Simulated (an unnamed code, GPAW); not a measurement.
# Accuracy in the optics of VSeS (model structure)

Aim: to see which settings the spectrum of VSeS (model structure) depends on. The structure is a model built here, which may or may not match a known phase. The cell is first relaxed with the unnamed code.

Program: GPAW 26.7.0. Level of theory: DFT, revPBE, plane-wave PAW (GPAW data sets), scalar-relativistic, RPA, optical limit. Results are calculated unless marked as measured.

This is a report of a sequence of runs, with most program output left out.

## (1) Starting point

The cell holds 3 atoms: 1 Se, 1 V and 1 S. Cell: a = 3.300 Å, b = 3.300 Å, c = 29.972 Å, α = 90.0°, β = 90.0°, γ = 120.0°. All Ta replaced by V in a single layer of TaSeS. Vacuum lies along c. The height across the vacuum is the one that the program set for its solve, not the one typed.

Coordinates:

```cif
data_structure
_symmetry_space_group_name_H-M 'P 1'
_symmetry_Int_Tables_number 1
_cell_length_a 3.3003
_cell_length_b 3.3003
_cell_length_c 29.9716
_cell_angle_alpha 90.000
_cell_angle_beta 90.000
_cell_angle_gamma 120.000
_cell_volume 282.72
loop_
_atom_site_label
_atom_site_type_symbol
_atom_site_fract_x
_atom_site_fract_y
_atom_site_fract_z
_atom_site_occupancy
Se1 Se 0.66667 0.33333 0.37195 1
V2 V 0.00000 0.00000 0.31721 1
S3 S 0.33333 0.66667 0.26899 1
```

## (2) Relaxation

Spectra hang on bond lengths, so the cell is first brought to its minimum.

This step: DFT, revPBE, plane-wave PAW, default files, scalar-relativistic, relaxation (unnamed code).

File input.yaml:

```yaml
crystal:
  lattice:
    - [3.3003406427, 0.0, 0.0]
    - [-1.6501703213, 2.8581788377, 0.0]
    - [0.0, 0.0, 19.21013172]
  atoms:
    - { symbol: Se, position: [0.6666666667, 0.3333333333, 0.58031673] }
    - { symbol: V, position: [0.0, 0.0, 0.49490946], spin: 2.0 }
    - { symbol: S, position: [0.3333333333, 0.6666666667, 0.41968327] }
  periodic: [true, true, false]
magnetization:
  spin_polarized: true
kpoints:
  mp_grid: { grid: [8, 8, 1] }
scf:
  occupations: { method: fermi_dirac, width: 0.05 }
hamiltonian:
  xc: revpbe
output:
  forces: true
  stress: true
relax:
  f_tol: 0.02
  max_steps: 50
  cell: {}
```

The run is started by

```console
> dft run input.yaml --threads 1 --pin off --max-ram 4096MiB --backend cpu --events-out ev --progress --plain --runs-dir out
```

Elapsed: 86 s, on 1 thread of Arm Neoverse V1, shared host; peak memory 0.54 GiB.

With the open boundary the program solves in a cell lengthened to 30.0 Å along the normal; volumes below are of that cell.

The steps of the relaxation:

```csv
step,energy less that of the first step (eV),largest force component (eV/Å),volume (Å³)
1,0.0000,0.5175,282.72
2,-0.0120,0.1993,284.97
3,-0.0135,0.0622,284.10
4,-0.0136,0.0053,284.03
5*,-0.0137,0.0052,284.03
```

Relaxation steps marked * repeat the geometry before them on a plane-wave basis chosen anew for their cell, so energy and pressure can jump there.

The run keeps the 6 symmetry operations that it works with, so distortions that break them were not tested.

```csv
cell as run,before,after,change
a (Å),3.300,3.308,+0.2 %
b (Å),3.300,3.308,+0.2 %
```

The atoms that moved most (Å, along periodic axes as changes of fractional coordinates times the final cell, across vacuum about the mean position):

```csv
atom,dx,dy,dz,length
S3,0.000,0.000,0.037,0.037
V2,0.000,0.000,-0.019,0.019
Se1,0.000,0.000,-0.018,0.018
```

The relaxed structure:

```
Se V S
1.0
     3.30796    0.00000    0.00000
    -1.65398    2.86478    0.00000
     0.00000    0.00000   29.97158
Se V S
1 1 1
Direct
  0.66667 0.33333 0.37134
  0.00000 0.00000 0.31658
  0.33333 0.66667 0.27023
```

The relaxation ends with a largest force component of 0.0052 eV/Å.

## (3) Ground state

First the ground state: is it a metal or has it a gap?

This step: DFT, revPBE, plane-wave PAW (GPAW data sets), scalar-relativistic, ground state (GPAW 26.7.0).

The cell differs from the one that the last finished run ended in (c 29.972 → 19.210 Å).

File gs.py:

```python
from ase import Atoms
from ase.dft.bandgap import bandgap
from gpaw import GPAW, PW, FermiDirac

atoms = Atoms(['Se', 'V', 'S'],
              cell=[[3.307964083921, -0.000000000029, 0.000000000000],
                    [-1.653982041935, 2.864780931496, 0.000000000000],
                    [0.000000000000, 0.000000000000, 19.210131720000]],
              scaled_positions=[[0.666666666667, 0.333333333333, 0.578883150000],
                                [1.000000000000, 0.000000000000, 0.493447228200],
                                [0.333333333333, 0.666666666667, 0.421116850000]],
              pbc=[True, True, False])
atoms.set_initial_magnetic_moments([0.0, 2.0, 0.0])
atoms.calc = GPAW(mode=PW(450), xc='revPBE', kpts={'size': (8, 8, 1), 'gamma': True},
                  occupations=FermiDirac(0.05), maxiter=150, txt='gs.txt')
print('energy (eV)', atoms.get_potential_energy())
print('Fermi level (eV)', atoms.calc.get_fermi_level())
print('valence electrons', atoms.calc.get_number_of_electrons())
print('gap (eV)', bandgap(atoms.calc, output=None)[0])
print('direct gap (eV)', bandgap(atoms.calc, direct=True, output=None)[0])
print('moments', atoms.get_magnetic_moments().round(3).tolist())
atoms.calc.write('gs.gpw')
```

The run is started by

```console
> OMP_NUM_THREADS=1 python gs.py
```

This step gave:

```
energy       : -17.49 eV
Fermi energy : -1.394 eV
electrons    : 25
site moments : -0.057, 0.767, -0.026 μB
```

There are states at the Fermi level within the smearing, so the occupations stay smeared and the carriers get a Drude term.

## (4) Bands for the response

The response needs many more empty bands than the density does.

This step: DFT, revPBE, plane-wave PAW (GPAW data sets), scalar-relativistic, bands at fixed density (GPAW 26.7.0).

File nscf.py:

```python
from ase.dft.bandgap import bandgap
from gpaw import GPAW, FermiDirac

calc = GPAW('gs.gpw').fixed_density(kpts={'size': (28, 28, 1), 'gamma': True}, nbands=53, convergence={'bands': 47},
                                    occupations=FermiDirac(0.05), txt='nscf.txt')
print('gap (eV)', bandgap(calc, output=None)[0])
print('direct gap (eV)', bandgap(calc, direct=True, output=None)[0])
print('top band over the Fermi level (eV)', min(calc.get_eigenvalues(kpt=k)[46] for k in range(len(calc.get_ibz_k_points()))) - calc.get_fermi_level())
calc.write('full.gpw', mode='all')
```

The run is started by

```console
> OMP_NUM_THREADS=1 python nscf.py
```

## (5) Dielectric function, RPA

Local fields let the induced charge screen the field inside the cell, which as a rule lowers ε, most along directions where the density is uneven.

This step: DFT, revPBE, plane-wave PAW (GPAW data sets), scalar-relativistic, RPA, optical limit (GPAW 26.7.0).

File df.py:

```python
from gpaw.response.df import DielectricFunction

df = DielectricFunction('full.gpw', frequencies={'type': 'nonlinear', 'domega0': 0.03, 'omega2': 8},
                        ecut=30,
                        eta=0.05,
                        nbands=47,
                        truncation='2D',
                        rate=0.1,
                        txt='df.txt')
for direction in ['x', 'z']:
    df.get_polarizability(xc='RPA', direction=direction, filename=f'df_{direction}.csv')
```

The run is started by

```console
> OMP_NUM_THREADS=1 python df.py
```

The absorbance of the free sheet, E ∥ x has structure finer than the step of the table below, so its rows give means over 0.5 eV, whole bins alone (the curve runs from 0.305 to 17.5 eV). Peaks (eV: height): 1.18: 11.7, 2.78: 7.59, 3.85: 13.6, 4.89: 11.4, 9.55: 11.1, 10.45: 12.6, 12.92: 7.68.

Sum at mesh points, not converged in k. Table of absorbance of the free sheet, E ∥ x by photon energy; means over each step:

photon energy (eV), absorbance of the free sheet, E ∥ x (%) and a bar from the least value:
```
      1.0        9.6 #####################
      1.5        6.5 ##########
      2.0        5.4 ######
      2.5        6.6 ##########
      3.0        7.2 ############
      3.5        9.3 ####################
      4.0       12.0 ##############################
      4.5       10.6 #########################
      5.0       10.2 ########################
      5.5        7.2 ############
      6.0        4.8 ###
      6.5        4.4 ##
      7.0        3.9 
      7.5        5.3 #####
      8.0        6.0 ########
      8.5        7.7 ##############
      9.0        9.4 #####################
      9.5       10.6 #########################
     10.0       10.1 #######################
     10.5       11.7 #############################
     11.0        9.6 #####################
     11.5        7.6 ##############
     12.0        6.7 ###########
     12.5        6.3 #########
     13.0        7.4 #############
     13.5        6.7 ##########
     14.0        6.3 #########
     14.5        5.8 #######
     15.0        5.1 #####
     15.5        5.2 #####
     16.0        4.7 ###
     16.5        4.9 ####
     17.0        4.9 ####
```

## (6) Local-field cutoff, 130 eV

Local fields come from the short-wavelength part of the response; the cutoff sets how many plane waves describe it.

File df.py:

```python
from gpaw.response.df import DielectricFunction

df = DielectricFunction('full.gpw', frequencies={'type': 'nonlinear', 'domega0': 0.03, 'omega2': 8},
                        ecut=130,
                        eta=0.05,
                        nbands=47,
                        truncation='2D',
                        rate=0.1,
                        txt='df.txt')
for direction in ['z']:
    df.get_polarizability(xc='RPA', direction=direction, filename=f'df_{direction}.csv')
```

The run is started by

```console
> OMP_NUM_THREADS=1 python df.py
```

The Im polarisability per area has structure finer than the step of the table below, so its rows give means over 0.5 eV, whole bins alone (the curve runs from 0.305 to 17.5 eV). Peaks (eV: height): base run 7.44: 0.107, 12.34: 0.214, 17.07: 0.354; local-field cutoff, 130 eV 7.50: 0.105, 12.34: 0.212, 17.07: 0.368.

The runs together. Table of Im polarisability per area by photon energy; means over each step:

```csv
photon energy (eV),base run (Å),"local-field cutoff, 130 eV (Å)"
1.0,0.00484,0.00484
1.5,0.00295,0.00286
2.0,0.00296,0.00281
2.5,0.00524,0.00503
3.0,0.00900,0.00877
3.5,0.00672,0.00664
4.0,0.00706,0.00704
4.5,0.00739,0.00747
5.0,0.0119,0.0120
5.5,0.0164,0.0169
6.0,0.0214,0.0216
6.5,0.0748,0.0738
7.0,0.0640,0.0635
7.5,0.0938,0.0920
8.0,0.0996,0.0974
8.5,0.0891,0.0908
9.0,0.0719,0.0731
9.5,0.0597,0.0585
10.0,0.0838,0.0795
10.5,0.123,0.123
11.0,0.115,0.116
11.5,0.124,0.121
12.0,0.160,0.154
12.5,0.192,0.195
13.0,0.188,0.193
13.5,0.174,0.192
14.0,0.152,0.160
14.5,0.149,0.154
15.0,0.180,0.181
15.5,0.217,0.217
16.0,0.253,0.259
16.5,0.280,0.289
17.0,0.335,0.347
```

## (7) One more variant

In this try the input is made faulty on purpose, to show what that does.

File df.py:

```python
from gpaw.response.df import DielectricFunction

df = DielectricFunction('full.gpw', frequencies={'type': 'nonlinear', 'domega0': 0.03, 'omega2': 8},
                        ecut=30,
                        eta=0.05,
                        nbands=47,
                        truncation='2D',
                        rate=0.1,
                        txt='df.txt')
for direction in ['w']:
    df.get_polarizability(xc='RPA', direction=direction, filename=f'df_{direction}.csv')
```

The run is started by

```console
> OMP_NUM_THREADS=1 python df.py
```

The run ended with an error.

The fault put into the input: a direction that is no axis.

The base run's input doesn't have this fault.

## (8) Broadening, 0.02 eV

The broadening is typed; it stands in for lifetimes and for the finite mesh, and it sets peak heights.

Edit df.py of step 7 so:

```diff
@@ -4,3 +4,3 @@
                         ecut=30,
-                        eta=0.05,
+                        eta=0.02,
                         nbands=47,
@@ -9,3 +9,3 @@
                         txt='df.txt')
-for direction in ['w']:
+for direction in ['x']:
     df.get_polarizability(xc='RPA', direction=direction, filename=f'df_{direction}.csv')
```

The run is started by

```console
> OMP_NUM_THREADS=1 python df.py
```

The absorbance of the free sheet has structure finer than the step of the table below, so its rows give means over 0.5 eV, whole bins alone (the curve runs from 0.305 to 17.5 eV). Peaks (eV: height): base run 1.18: 11.7, 2.78: 7.59, 3.85: 13.6, 4.89: 11.4, 9.55: 11.1, 10.45: 12.6, 12.92: 7.68; broadening, 0.02 eV 1.18: 13.4, 3.59: 12.8, 3.85: 15.0, 4.11: 12.9, 4.89: 12.3, 9.55: 11.6, 10.45: 13.4.

The runs together. Absorbance of the free sheet against photon energy; means over each step:

```csv
photon energy (eV),base run (%),"broadening, 0.02 eV (%)"
1.0,9.64,10.2
1.5,6.46,6.24
2.0,5.40,5.35
2.5,6.61,6.60
3.0,7.22,7.25
3.5,9.30,9.26
4.0,12.0,12.2
4.5,10.6,10.7
5.0,10.2,10.4
5.5,7.23,7.17
6.0,4.76,4.57
6.5,4.43,4.38
7.0,3.85,3.73
7.5,5.28,5.26
8.0,5.99,5.92
8.5,7.66,7.67
9.0,9.44,9.48
9.5,10.6,10.7
10.0,10.1,10.0
10.5,11.7,11.9
11.0,9.59,9.61
11.5,7.59,7.49
12.0,6.74,6.70
12.5,6.34,6.24
13.0,7.44,7.53
13.5,6.65,6.64
14.0,6.27,6.25
14.5,5.82,5.81
15.0,5.14,5.09
15.5,5.19,5.21
16.0,4.68,4.63
16.5,4.87,4.86
17.0,4.93,4.92
```

## (9) Fewer bands

Transitions reach only as high as the empty bands summed, and the bands left out also lower the static response.

Edit df.py of step 8 so:

```diff
@@ -4,4 +4,4 @@
                         ecut=30,
-                        eta=0.02,
-                        nbands=47,
+                        eta=0.05,
+                        nbands=24,
                         truncation='2D',
```

The run is started by

```console
> OMP_NUM_THREADS=1 python df.py
```

The runs together. Table of absorbance of the free sheet by photon energy; read off at these points:

```csv
photon energy (eV),base run (%),fewer bands (%)
0.50,4.74,4.74
1.00,9.97,9.96
1.18,11.7,11.6
1.50,5.31,5.30
2.00,5.15,5.13
2.50,7.46,7.46
3.00,6.80,6.81
3.50,8.70,8.70
3.85,13.6,13.6
4.00,11.8,11.9
4.50,10.7,10.8
4.89,11.3,11.5
5.00,10.2,10.3
5.50,7.46,7.50
6.00,4.68,-
6.50,4.69,-
7.00,3.63,-
7.50,5.07,-
8.00,5.67,-
8.50,7.30,-
9.00,9.19,-
9.50,11.1,-
10.00,9.86,-
10.50,12.3,-
11.00,10.3,-
11.50,8.08,-
12.00,6.72,-
12.50,6.23,-
13.00,7.59,-
13.50,6.76,-
14.00,6.41,-
14.50,5.89,-
15.00,5.17,-
15.50,5.39,-
16.00,4.66,-
16.50,4.91,-
17.00,4.96,-
```

The most distinct maxima of the absorbance of the free sheet (base run) lie at 1.18, 3.85, 4.89, 9.55 and 10.45 eV, the highest at 3.85 eV.

## (10) Results

The carriers' damping of 0.1 eV is typed, not computed; it shapes the response at the lowest energies. The magnetic state comes from one start and need not be the lowest. The curves end at 17 eV, about where the summed bands run out. GPAW gives the polarisability directly, with the Coulomb interaction cut off across the sheet. In this version of GPAW the matrix elements of the optical limit are incomplete, which can lower ε − 1 by up to a tenth where first-row anions or d states rule, and shift it by more in d metals. GPAW's carrier term has the form −ωp²/(ω + i·rate)², which damps like twice the rate and fails at low energy, so the curves leave the lowest energies out. In the base run the sum runs over mesh points 0.08 Å⁻¹ apart with no interpolation, so peaks are partly noise of the mesh, and the Drude plasma energy, a sum over the Fermi surface, isn't converged.

[Machine, clock and banner lines and Python warnings are left out of the logs.]

[Logs are printed without paths, hosts, clocks, repeated set-up lines and the standing remarks that a program may print on its own settings, such as how far it seeks lower states.]

[Hosts, paths, dates, database ids (printed as entryN), source tags and the programs' standing remarks are cut or masked in the printed files.]
